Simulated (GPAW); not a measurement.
An input for GPAW 26.7.0 (CaS (Oldhamite)):

```python
import json
import numpy as np
from gpaw.mpi import world
from gpaw.response.g0w0 import G0W0

gw = G0W0('full.gpw',
    filename='gw',
    kpts=[0, 12],
    bands=(6, 10),
    ecut=75,
    nbands=67,
    integrate_gamma='WS',
    ppa=True)
gw.calculate()
res = {mode: {k: v for k, v in r.items() if k != 'sigma_eskwn'}
       for mode, r in gw.all_results.items()}

if world.rank == 0:
    with open('result.json', 'w') as f:
        json.dump(res, f, default=lambda x: x.tolist())
```

The database entry behind the starting cell differs from later determinations by our own check (0.1 to 0.3 % short, probably kX units), so it need not match the best structure at ambient conditions.

```sh
mpirun -n 4 gpaw python run.py
```

The stored states that it reads are on a 6×6×6 mesh. It takes space group Fm-3m (No. 225, cubic). The conventional cell has a = 5.686 Å, b = 5.686 Å, c = 5.686 Å, α = 90.00°, β = 90.00°, γ = 90.00°. Nearest to Ca lie 6 S at 2.84 Å. Nearest to S lie 6 Ca at 2.84 Å. Farther neighbours and most contacts between anions are not listed.

Question: Estimate wall time and host memory on 4 MPI ranks of Arm Neoverse V2, shared host.

It took 25 s; on shared hardware allow 13 s to 50 s. Peak host memory was 1.2 GiB.

The screening grows as filled bands × empty bands × pairs of k points, times the square of the screening basis for the matrix.

[Paths, hosts, dates, memory and timing lines, banners, echoed tables and standing remarks are left out of the program output.]

[Logs are printed without paths, hosts, clocks, repeated set-up lines and the standing remarks that a program may print on its own settings, such as how far it seeks lower states.]

[Runs of the session that timed out or met a known fault of the program may be left out.]

[Hosts, paths, dates, database ids (printed as entryN), source tags and the programs' standing remarks are cut or masked in the printed files.]
